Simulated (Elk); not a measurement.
# E(M) of VRu

Aim: the energy of VRu as a function of its total spin moment.

Method: PBEsol; all-electron APW+lo, Dirac cores, scalar-relativistic bands, in Elk 11.2.3 (patched build).

### 1. The starting structure

The structure is tetragonal, space group P4/mmm (No. 123). The conventional cell has a = 2.944 Å, b = 2.944 Å, c = 3.126 Å, α = 90.00°, β = 90.00°, γ = 90.00°. V has 8 Ru at 2.60 Å nearest. Ru has 8 V at 2.60 Å nearest. Farther neighbours are not listed.

### 2. Unconstrained state

The free run shows where the moment settles by itself and gives the state from which the held runs start.

Moments are seeded by fields in the spheres (the last three columns under atoms), set against the wanted direction and reduced each loop.

elk.in

```
tasks
  0

xctype
  22

rgkmax
  7.0

nempty
  12

swidth
  0.005

reducebf
  0.5

epsengy
  1e-05

maxscl
  120

lmaxi
  2

spinpol
  .true.

sppath
  './'

avec
  5.56335371090 0.00000000000 0.00000000000
  0.00000000000 5.56335371090 0.00000000000
  0.00000000000 0.00000000000 5.90728386558

atoms
  2
  'V.in'
  1
  0.5000000000 0.5000000000 0.5000000000   0.000000 0.000000 -0.075000
  'Ru.in'
  1
  0.0000000000 0.0000000000 0.0000000000   0.000000 0.000000 -0.075000

ngridk
  8 8 8
```

Launch:

```sh
$ OMP_NUM_THREADS=2 elk
```

Numbers of over 12 decimals in the logs are rounded to 6 here.

Output:

```text
Info(gndstate): no moment of its own; a second start begins; STATE.OUT holds the state before
Info(gndstate): the second start gave no lower state; one of another order, or behind a
 stronger field, isn't excluded

--- INFO.OUT ---
┌─────────────────────────┐
│ Elk code version 11.2.3 │
└─────────────────────────┘

All units are atomic (Hartree, Bohr, etc.)

┌─────────────────────────────────────────────────┐
│ Ground-state run starting from atomic densities │
└─────────────────────────────────────────────────┘

Lattice vectors :
   5.563353711       0.000000000       0.000000000
   0.000000000       5.563353711       0.000000000
   0.000000000       0.000000000       5.907283866

Reciprocal lattice vectors :
   1.129388069       0.000000000       0.000000000
   0.000000000       1.129388069       0.000000000
   0.000000000       0.000000000       1.063633550

Unit cell volume      :    182.8357789
Brillouin zone volume :    1.356683112

Muffin-tin inner radius fraction :   0.1000000000E-01

Nuclei treated as point charges

Species : 1 (V)
 parameters loaded from : V.in
 name : vanadium
 nuclear charge    :   -23.00000000
 electronic charge :    23.00000000
 atomic mass :    92860.67382
 muffin-tin radius :    2.337261094
 number of radial points in muffin-tin :    993
 inner part over the whole radius :   0.9998351046E-02
 number on inner part of muffin-tin    :    699
 approximate nuclear radius :   0.6897515165E-04
 number of mesh points to nuclear radius :    327
 atomic positions (lattice), magnetic fields (Cartesian) :
  1 :   0.00000000  0.00000000  0.00000000    0.00000000  0.00000000 -0.07500000

Species : 2 (Ru)
 parameters loaded from : Ru.in
 name : ruthenium
 nuclear charge    :   -44.00000000
 electronic charge :    44.00000000
 atomic mass :    184239.3393
 muffin-tin radius :    2.532032852
 number of radial points in muffin-tin :   1193
 inner part over the whole radius :   0.9906992562E-02
 number on inner part of muffin-tin    :    848
 approximate nuclear radius :   0.8462081736E-04
 number of mesh points to nuclear radius :    422
 atomic positions (lattice), magnetic fields (Cartesian) :
  1 :   0.50000000  0.50000000  0.50000000    0.00000000  0.00000000 -0.07500000

Total number of atoms per unit cell :    2
Total muffin-tin volume :    121.4804024
 ratio of muffin-tin to unit cell volume :   0.6644235781

Spin treatment :
 spin-polarised
 global magnetic field (Cartesian) :    0.000000000       0.000000000       0.000000000
 collinear magnetisation in z-direction

Number of Bravais lattice symmetries :   16
Number of crystal symmetries         :   16
Crystal has inversion symmetry
Real symmetric eigensolver will be used

k-point grid :      8     8     8
k-point offset :    0.000000000       0.000000000       0.000000000
k-point set is reduced with full crystal symmetry group
Total number of k-points :       75

Muffin-tin radius times maximum |G+k| :    7.000000000
 using average radius
Maximum |G+k| for APW functions       :    2.875160168
Maximum (1/2)|G+k|²                   :    4.133272997
Maximum |G| for potential and density :    12.00000000
Constant for pseudocharge density :    8
 order of it for each species :   15  15
 order of it for pair densities of each species (exact exchange by exxq0 0: 15) :    9  11
Radial integration step length :    1

G-vector grid sizes :     24    24    24
Number of G-vectors :     5355

Maximum angular momentum used for
 APW functions            :    8
 outer part of muffin-tin :    6
 inner part of muffin-tin :    2

Total nuclear charge    :   -67.00000000
Total core charge       :    38.00000000
Total valence charge    :    29.00000000
Total excess charge     :    0.000000000
Total electronic charge :    67.00000000

Effective Wigner radius, rₛ :   0.8668938555

Number of empty states         :     24
Total number of valence states :     78
Total number of core states    :     38

Third-order local-orbitals added for an l without core states : T
Total number of local-orbitals :     36

Exchange-correlation functional :     22     0     0
 PBEsol, Phys. Rev. Lett. 100, 136406 (2008)
 gradient requirement :    1
 generalised gradient approximation (GGA)

Smearing type :    3
 Fermi-Dirac
Smearing width :   0.5000000000E-02
Effective electronic temperature (K) :    1578.875124

Mixing type :    3
 Broyden mixing, J. Phys. A: Math. Gen. 17, L317 (1984)

Kohn-Sham potential initialised from atomic data

┌──────────────────────────────┐
│ Self-consistent loop started │
└──────────────────────────────┘

┌─────────────────┐
│ Loop number : 1 │
└─────────────────┘

Energies :
 Fermi                       :     0.285810
 sum of occupied eigenvalues :     -3253.6730581253
 electron kinetic            :      5661.0152095008
 core electron kinetic       :      5455.0839441095
 Coulomb                     :     -10963.605309454
 Coulomb potential           :     -8697.9739988158
 nuclear-nuclear             :     -758.95172282702
 electron-nuclear            :     -11737.069146097
 Hartree                     :      1532.4155594695
 Madelung                    :     -6614.6183100462
 xc potential                :     -216.65272331796
 xc effective B-field        :    -0.20217538379311E-01
 external B-field            :      0.000000
 exchange                    :     -171.57330617597
 correlation                 :     -3.815503
 electron entropic           :    -0.49876018326597E-02
 total energy                :     -5477.9838970298
 (external B-field energy excluded from total)

Density of states at Fermi energy :    60.76594372
 (states/Hartree/unit cell)

Estimated indirect band gap :   0.5384133325E-04
 from k-point 2 to k-point 1
Estimated direct band gap   :   0.1465449290E-02
 at k-point 50

Charges :
 core                        :    38.00000000
 valence                     :    29.00000000
 interstitial                :    2.832884192
 muffin-tins (core leakage)
  species : 1 (V)
   atom 1                    :    22.22290839     ( -0.2205398264E-06)
  species : 2 (Ru)
   atom 1                    :    41.94420742     ( -0.2602032723E-06)
 total in muffin-tins        :    64.16711581
 total calculated charge     :    67.00014171
 total charge                :    67.00000000
 error                       :   0.1417121615E-03

Moments :
 interstitial                :  -0.5869576030E-02
 muffin-tins
  species : 1 (V)
   atom 1                    :   0.8380308674
  species : 2 (Ru)
   atom 1                    :   0.6642872145
 total in muffin-tins        :    1.502318082
 total moment                :    1.496448506

┌─────────────────┐
│ Loop number : 2 │
└─────────────────┘

Energies :
 Fermi                       :     0.287051
 sum of occupied eigenvalues :     -3253.7885822347
 electron kinetic            :      5659.8959011080
 core electron kinetic       :      5453.6853129022
 Coulomb                     :     -10963.950744938
 Coulomb potential           :     -8697.5277384690
 nuclear-nuclear             :     -758.95172282702
 electron-nuclear            :     -11738.229249801
 Hartree                     :      1533.2302276900
 Madelung                    :     -6615.1868757036
 xc potential                :     -216.09974877086
 xc effective B-field        :    -0.19637098611599E-01
 external B-field            :      0.000000
 exchange                    :     -171.58341791592
 correlation                 :     -3.815657
 electron entropic           :    -0.50273122313275E-02
 total energy                :     -5479.4589462711
 (external B-field energy excluded from total)

Density of states at Fermi energy :    61.36008267
 (states/Hartree/unit cell)

Estimated indirect band gap :   0.3892335403E-03
 from k-point 64 to k-point 1
Estimated direct band gap   :   0.1841917970E-02
 at k-point 50

Charges :
 core                        :    38.00000000
 valence                     :    29.00000000
 interstitial                :    2.825587943
 muffin-tins (core leakage)
  species : 1 (V)
   atom 1                    :    22.14564763     ( -0.2205387215E-06)
  species : 2 (Ru)
   atom 1                    :    42.02876443     ( -0.2605043470E-06)
 total in muffin-tins        :    64.17441206
 total calculated charge     :    67.00015300
 total charge                :    67.00000000
 error                       :   0.1530019085E-03

Moments :
 interstitial                :  -0.6811639683E-02
 muffin-tins
  species : 1 (V)
   atom 1                    :   0.8229849213
  species : 2 (Ru)
   atom 1                    :   0.6564679511
 total in muffin-tins        :    1.479452872
 total moment                :    1.472641233

RMS change in Kohn-Sham potential (target) :    5.164561694     (  0.1000000000E-05)
Absolute change in total energy (target)   :    1.475049241     (  0.1000000000E-04)

[... loops 3 to 53 left out ...]

┌──────────────────┐
│ Loop number : 54 │
└──────────────────┘

Energies :
 Fermi                       :     0.410730
 sum of occupied eigenvalues :     -3250.4449625554
 electron kinetic            :      5670.2778120634
 core electron kinetic       :      5455.7154493718
 Coulomb                     :     -10972.248070379
 Coulomb potential           :     -8689.7948707885
 nuclear-nuclear             :     -758.95172282702
 electron-nuclear            :     -11763.080034743
 Hartree                     :      1549.7836871906
 Madelung                    :     -6627.3506349850
 xc potential                :     -230.92790383018
 xc effective B-field        :    -0.64300626547913E-10
 external B-field            :      0.000000
 exchange                    :     -172.11242861029
 correlation                 :     -3.818474
 electron entropic           :    -0.65445610610787E-02
 total energy                :     -5477.9077055475
 (external B-field energy excluded from total)

Density of states at Fermi energy :    80.47841579
 (states/Hartree/unit cell)

Estimated indirect band gap :   0.4137384573E-03
 from k-point 47 to k-point 67
Estimated direct band gap   :   0.9240557902E-02
 at k-point 33

Charges :
 core                        :    38.00000000
 valence                     :    29.00000000
 interstitial                :    2.518297831
 muffin-tins (core leakage)
  species : 1 (V)
   atom 1                    :    21.54375296     ( -0.2205508647E-06)
  species : 2 (Ru)
   atom 1                    :    42.93794921     ( -0.2664999990E-06)
 total in muffin-tins        :    64.48170217
 total calculated charge     :    67.00022742
 total charge                :    67.00000000
 error                       :   0.2274154930E-03

Moments :
 interstitial                :   0.6751728892E-05
 muffin-tins
  species : 1 (V)
   atom 1                    :   0.5567754847E-04
  species : 2 (Ru)
   atom 1                    :  -0.1697318828E-04
 total in muffin-tins        :   0.3870436019E-04
 total moment                :   0.4545608908E-04

RMS change in Kohn-Sham potential (target) :   0.1508575672E-06 (  0.1000000000E-05)
Absolute change in total energy (target)   :   0.6474729162E-05 (  0.1000000000E-04)

Convergence targets achieved

┌──────────────────┐
│ Loop number : 55 │
└──────────────────┘

Energies :
 Fermi                       :     0.410730
 sum of occupied eigenvalues :     -3250.4449625360
 electron kinetic            :      5670.2778120377
 core electron kinetic       :      5455.7154494010
 Coulomb                     :     -10972.248070320
 Coulomb potential           :     -8689.7948709347
 nuclear-nuclear             :     -758.95172282702
 electron-nuclear            :     -11763.080034472
 Hartree                     :      1549.7836869788
 Madelung                    :     -6627.3506348525
 xc potential                :     -230.92790363887
 xc effective B-field        :    -0.64106065919965E-10
 external B-field            :      0.000000
 exchange                    :     -172.11242860833
 correlation                 :     -3.818474
 electron entropic           :    -0.65445610663190E-02
 total energy                :     -5477.9077055119
 (external B-field energy excluded from total)

Density of states at Fermi energy :    80.47841589
 (states/Hartree/unit cell)

Estimated indirect band gap :   0.4137374077E-03
 from k-point 47 to k-point 67
Estimated direct band gap   :   0.9240560192E-02
 at k-point 33

Charges :
 core                        :    38.00000000
 valence                     :    29.00000000
 interstitial                :    2.518297832
 muffin-tins (core leakage)
  species : 1 (V)
   atom 1                    :    21.54375298     ( -0.2205502518E-06)
  species : 2 (Ru)
   atom 1                    :    42.93794919     ( -0.2664993133E-06)
 total in muffin-tins        :    64.48170217
 total calculated charge     :    67.00022742
 total charge                :    67.00000000
 error                       :   0.2274154893E-03

Moments :
 interstitial                :   0.6735836959E-05
 muffin-tins
  species : 1 (V)
   atom 1                    :   0.5561036380E-04
  species : 2 (Ru)
   atom 1                    :  -0.1690997914E-04
 total in muffin-tins        :   0.3870038466E-04
 total moment                :   0.4543622162E-04

┌──────────────────────────────┐
│ Self-consistent loop stopped │
└──────────────────────────────┘

Wrote STATE.OUT
```

It took 5.9 min on 2 threads of Arm Neoverse V2, shared host; peak memory 0.15 GiB; 12 min of CPU time.

The moments died away, and this build then starts once more from a stronger push, within the same count of loops. That gave no lower state.

This step gave:

* final state: non-magnetic

After 55 cycles the seed has died away: no moment is left.

(Part 1 of 2 ends here.)

[Logs and program files are shortened in this print: banners, set-up blocks, solver, clock and traceback lines can be left out without a mark of their own.]

[Logs are printed without paths, hosts, clocks, repeated set-up lines and the standing remarks that a program may print on its own settings, such as how far it seeks lower states.]

[Hosts, paths, dates, database ids (printed as entryN), source tags and the programs' standing remarks are cut or masked in the printed files.]

[Where a cell is said to come from a database of computed structures, the database is the Materials Project.]
